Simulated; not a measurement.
# V_Rb in Rb2SiF6 (Fm-3m): charge-transition levels and formation energies, part 2 of 2

Wanted: the transition levels of a vacancy in Rb2SiF6 (Fm-3m), from a cell of 36 host atoms with 1 Rb taken out.

Place-levels on PBEsol runs: charge-transition levels and formation energies with image-charge correction and potential alignment at the atomic sites; PAW set soft_1.

So far. Step 3 (Levels against the band edges, PBEsol, the zone centre …): Under PBEsol the gap is 7.26 eV, (+1/0) 0.00 (with band filling), (0/−1) 0.34 eV. Step 4 (Levels against the band edges, PBEsol, k-mesh 1x1x1 …): Under PBEsol the gap is 7.26 eV, (+1/0) 0.00 (with band filling), (0/−1) 0.31 eV; the stage before (PBEsol, at other k-points) gave a gap of 7.26 eV and levels within 0.03 eV of these.

## (5) Levels against the band edges, PBEsol, k-mesh 1x1x1 zone corner

The energy is taken again at a 1×1×1 shifted mesh, on the same structure.

qm1.s1/input.yaml

```yaml
crystal:
  checkpoint: "../qm1.relax.run"
  host: checkpoint
total_charge: -1
basis:
  ecutwfc: 420
  xc_grid: 2
hamiltonian:
  xc: pbesol
  pseudopotentials: { kind: paw, paw: { folder: soft_1 }, xc_functional: pbe }
kpoints:
  mp_grid: { grid: [1, 1, 1], shift: [0.5, 0.5, 0.5] }
scf:
  occupations: { method: fermi_dirac, width: 0.01 }
  max_iter: 60
output:
  forces: true
  eigenvalues: true
  charged_corrections:
    epsilon: 1.95
    static_epsilon: 5.55
    defect_position: [0.75, 0.25, 0.25]
checkpoint:
  read: "../qm1.relax.run"
  write: "../qm1.s1.run"
  compress: false
  write_wavefunctions: false
  write_every: 100000
```

Elapsed: 2.6 s, on 4 threads of Arm Neoverse V2, shared host; peak memory 0.76 GiB.

levels.s1.yaml

```yaml
host:
  run: host.s1.run
  levels_from: { run: edges.s1.run }
states: [qm1.s1.run, q0_M1.s1.run, qp1.s1.run, qp1_M2.s1.run]
geometry_from:
  qm1.s1.run: qm1.relax.run
  q0_M1.s1.run: q0_M1.relax_smeared.run
  qp1.s1.run: qp1.relax_smeared.run
  qp1_M2.s1.run: qp1_M2.relax_smeared.run
  host.s1.run: host.relax.run
chemical_potentials:
  Rb:
    energy: -3217.00548
    dataset: <sha256 of the dataset>
```

Launch:

```
$ dft place-levels levels.s1.yaml -- --threads 4 --pin off --max-ram 15073MiB
```

Numbers of over 12 decimals in the logs are rounded to 6 here.

What it wrote:

```text
[...]
(0/-1) 0.295 eV above the valence edge, 6.960 eV under the conduction edge
formation energy of charge +1: +7.055 eV with the Fermi level at the valence edge
formation energy of charge 0: +7.055 eV with the Fermi level at the valence edge
formation energy of charge -1: +7.350 eV with the Fermi level at the valence edge
[...]
[... the lines on each state left out ...]
```

The job ended after 0.2 s (4 threads).

Under PBEsol the gap is 7.26 eV, (+1/0) 0.00 (with band filling), (0/−1) 0.29 eV; the stage before (PBEsol, at other k-points) gave a gap of 7.26 eV and levels within 0.01 eV of these.

## (6) Levels against the band edges, PBEsol, k-mesh 2x2x2 Gamma

The energy is taken again at a 2×2×2 Γ-centred mesh, on the same structure.

qm1.s2/input.yaml, as its differences from qm1.s1/input.yaml of step 5:

```diff
@@ -11,3 +11,3 @@
 kpoints:
-  mp_grid: { grid: [1, 1, 1], shift: [0.5, 0.5, 0.5] }
+  mp_grid: { grid: [2, 2, 2] }
 scf:
@@ -24,3 +24,3 @@
   read: "../qm1.relax.run"
-  write: "../qm1.s1.run"
+  write: "../qm1.s2.run"
   compress: false
```

Run time: 14 s. Hardware: 4 threads; peak memory 2.1 GiB; 52 s of CPU time.

levels.s2.yaml

```yaml
host:
  run: host.s2.run
  levels_from: { run: edges.s2.run }
states: [qm1.s2.run, q0_M1.s2.run, qp1.s2.run, qp1_M2.s2.run]
geometry_from:
  qm1.s2.run: qm1.relax.run
  q0_M1.s2.run: q0_M1.relax_smeared.run
  qp1.s2.run: qp1.relax_smeared.run
  qp1_M2.s2.run: qp1_M2.relax_smeared.run
  host.s2.run: host.relax.run
chemical_potentials:
  Rb:
    energy: -3217.00548
    dataset: <sha256 of the dataset>
```

Launch:

```
$ dft place-levels levels.s2.yaml -- --threads 4 --pin off --max-ram 15073MiB
```

What it wrote:

```text
[...]
(0/-1) 0.320 eV above the valence edge, 6.935 eV under the conduction edge
formation energy of charge +1: +7.035 eV with the Fermi level at the valence edge
formation energy of charge 0: +7.035 eV with the Fermi level at the valence edge
formation energy of charge -1: +7.355 eV with the Fermi level at the valence edge
[...]
[... the lines on each state left out ...]
```

It took 0.21 s on 4 threads.

Under PBEsol the gap is 7.26 eV, (+1/0) 0.00 (with band filling), (0/−1) 0.32 eV; the stage before (PBEsol, at other k-points) gave a gap of 7.26 eV and levels within 0.03 eV of these.

## (7) place-levels, PBEsol, k-mesh 2x2x2 shifted

The energy is taken again at a 2×2×2 shifted mesh, on the same structure.

qm1.s3/input.yaml, as its differences from qm1.s2/input.yaml of step 6:

```diff
@@ -11,3 +11,3 @@
 kpoints:
-  mp_grid: { grid: [2, 2, 2] }
+  mp_grid: { grid: [2, 2, 2], shift: [0.5, 0.5, 0.5] }
 scf:
@@ -24,3 +24,3 @@
   read: "../qm1.relax.run"
-  write: "../qm1.s2.run"
+  write: "../qm1.s3.run"
   compress: false
```

Run time: 15 s. Hardware: 4 threads; peak memory 1.9 GiB; 58 s of CPU time.

levels.s3.yaml

```yaml
host:
  run: host.s3.run
  levels_from: { run: edges.s3.run }
states: [qm1.s3.run, q0_M1.s3.run, qp1.s3.run, qp1_M2.s3.run]
geometry_from:
  qm1.s3.run: qm1.relax.run
  q0_M1.s3.run: q0_M1.relax_smeared.run
  qp1.s3.run: qp1.relax_smeared.run
  qp1_M2.s3.run: qp1_M2.relax_smeared.run
  host.s3.run: host.relax.run
chemical_potentials:
  Rb:
    energy: -3217.00548
    dataset: <sha256 of the dataset>
```

Launch:

```
$ dft place-levels levels.s3.yaml -- --threads 4 --pin off --max-ram 15073MiB
```

What it wrote:

```text
[...]
(0/-1) 0.309 eV above the valence edge, 6.946 eV under the conduction edge
formation energy of charge +1: +7.046 eV with the Fermi level at the valence edge
formation energy of charge 0: +7.046 eV with the Fermi level at the valence edge
formation energy of charge -1: +7.355 eV with the Fermi level at the valence edge
[...]
[... the lines on each state left out ...]
```

The job ended after 0.2 s (4 threads).

Under PBEsol the gap is 7.26 eV, (+1/0) 0.00 (with band filling), (0/−1) 0.31 eV; the stage before (PBEsol, at other k-points) gave a gap of 7.26 eV and levels within 0.01 eV of these.

## (8) Placing the levels, PBEsol, k-mesh 3x3x3 Gamma

The energy is taken again at a 3×3×3 Γ-centred mesh, on the same structure.

qm1.s4/input.yaml, as its differences from qm1.s3/input.yaml of step 7:

```diff
@@ -11,3 +11,3 @@
 kpoints:
-  mp_grid: { grid: [2, 2, 2], shift: [0.5, 0.5, 0.5] }
+  mp_grid: { grid: [3, 3, 3] }
 scf:
@@ -24,3 +24,3 @@
   read: "../qm1.relax.run"
-  write: "../qm1.s3.run"
+  write: "../qm1.s4.run"
   compress: false
```

The job ended after 51 s (4 threads; peak memory 2.4 GiB; 3.3 min of CPU time).

levels.s4.yaml

```yaml
host:
  run: host.s4.run
  levels_from: { run: edges.s4.run }
states: [qm1.s4.run, q0_M1.s4.run, qp1.s4.run, qp1_M2.s4.run]
geometry_from:
  qm1.s4.run: qm1.relax.run
  q0_M1.s4.run: q0_M1.relax_smeared.run
  qp1.s4.run: qp1.relax_smeared.run
  qp1_M2.s4.run: qp1_M2.relax_smeared.run
  host.s4.run: host.relax.run
chemical_potentials:
  Rb:
    energy: -3217.00548
    dataset: <sha256 of the dataset>
```

Launch:

```
$ dft place-levels levels.s4.yaml -- --threads 4 --pin off --max-ram 15073MiB
```

What it wrote:

```text
[...]
(0/-1) 0.314 eV above the valence edge, 6.941 eV under the conduction edge
formation energy of charge +1: +7.041 eV with the Fermi level at the valence edge
formation energy of charge 0: +7.041 eV with the Fermi level at the valence edge
formation energy of charge -1: +7.355 eV with the Fermi level at the valence edge
[...]
[... the lines on each state left out ...]
```

The job ended after 0.22 s (4 threads).

Under PBEsol the gap is 7.26 eV, (+1/0) 0.00 (with band filling), (0/−1) 0.31 eV; the stage before (PBEsol, at other k-points) gave a gap of 7.26 eV and levels within 0.00 eV of these.

## (9) The ladder

Levels between neighbouring charges, in eV above each run's own valence top:

```
                            gap (eV)  (+1/0)  (0/−1)  CPU time a state at this stage (restarts are quicker than cold starts)
 PBEsol, zone centre alone      7.26    0.00    0.34                                                                    15 s
k-mesh 1x1x1 quarter point      7.26    0.00    0.31                                                                    41 s
  k-mesh 1x1x1 zone corner      7.26    0.00    0.29                                                                    21 s
        k-mesh 2x2x2 Gamma      7.26    0.00    0.32                                                                 1.8 min
      k-mesh 2x2x2 shifted      7.26    0.00    0.31                                                                 2.3 min
        k-mesh 3x3x3 Gamma      7.26    0.00    0.31                                                                 7.5 min
```

Cost of the single points in the series (mean over the states), on Arm Neoverse V2, shared host:

```
                   setting  threads  wall time  peak memory (GiB)  SCF cycles  plane waves
k-mesh 1x1x1 quarter point        4       11 s                1.2          17        11633
  k-mesh 1x1x1 zone corner        4      6.1 s                1.1          16        11633
        k-mesh 2x2x2 Gamma        4       29 s                2.5          11        11633
      k-mesh 2x2x2 shifted        4       36 s                2.1          14        11633
        k-mesh 3x3x3 Gamma        4      2 min                3.1          13        11633
```

## (10) Outcome

```json
{
  "gap of the host": "7.26 eV (PBEsol)",
  "level (plus 1/0)": "0.00 eV above the valence top (-0.15 eV above the valence top without the band-filling term)",
  "level (0/minus 1)": "0.34 eV above the valence top",
  "lowest of the charges placed, just above the valence top (0.02 eV)": "0",
  "lowest of the charges placed, just below the conduction bottom (0.02 eV)": "−1",
  "lowest formation energy at mid-gap of the charges run, elemental references": "3.72 eV"
}
```

Of the charges placed (−1, 0 and +1), the lowest changes at 0.34 eV (0/−1) above the valence top, in a gap of 7.26 eV. (0/−1) lies nearer to a band edge than the share of the finite-size correction in it (0.96 eV), and that correction holds for a localised charge alone. Charges below −1 were not placed, so these runs say nothing of levels that involve them. States placed: +1 at 2 μB and 0 μB; 0 at 1 μB; −1 at 0 μB. Other spin states or structures, where not listed, weren't placed. The program finds carriers beyond a band edge of the host and adds a band-filling term at charge +1 (-0.15 eV); steps to such a charge show no bound level, and a defect level inside a band would be read the same way. Against the last setting (k-mesh 3x3x3 Gamma) the levels differ by up to 0.00 eV at k-mesh 1x1x1 quarter point, 0.02 eV at k-mesh 1x1x1 zone corner, 0.01 eV at k-mesh 2x2x2 Gamma, 0.00 eV at k-mesh 2x2x2 shifted; coarse members of the series are not the defect's levels. The program doubts the alignment of potentials for at least one state, a sign that the cell is small. Limits: sampling at the zone centre alone can move energies of charged and open-shell states by tenths of an eV or more in cells of this size; the images are only 8.4 Å apart; PBEsol makes the gap too small and tends to spread out bound carriers; where a gas molecule sets a chemical potential or the host's formation energy, its binding is uncorrected.

[Logs are printed without paths, hosts, clocks, repeated set-up lines and the standing remarks that a program may print on its own settings, such as how far it seeks lower states.]

[Hosts, paths, dates, database ids (printed as entryN), source tags and the programs' standing remarks are cut or masked in the printed files.]

[Where a table of states has a column of steps, it counts the stored structures, which are thinned; the runs took as many ionic steps or more.]

[A defect's name tells the site on which it was built; relaxed atoms can leave that site.]

[For some hosts the program warned that the k-mesh of the response run may be too coarse for force constants and the static dielectric constant; such warnings are not shown here.]
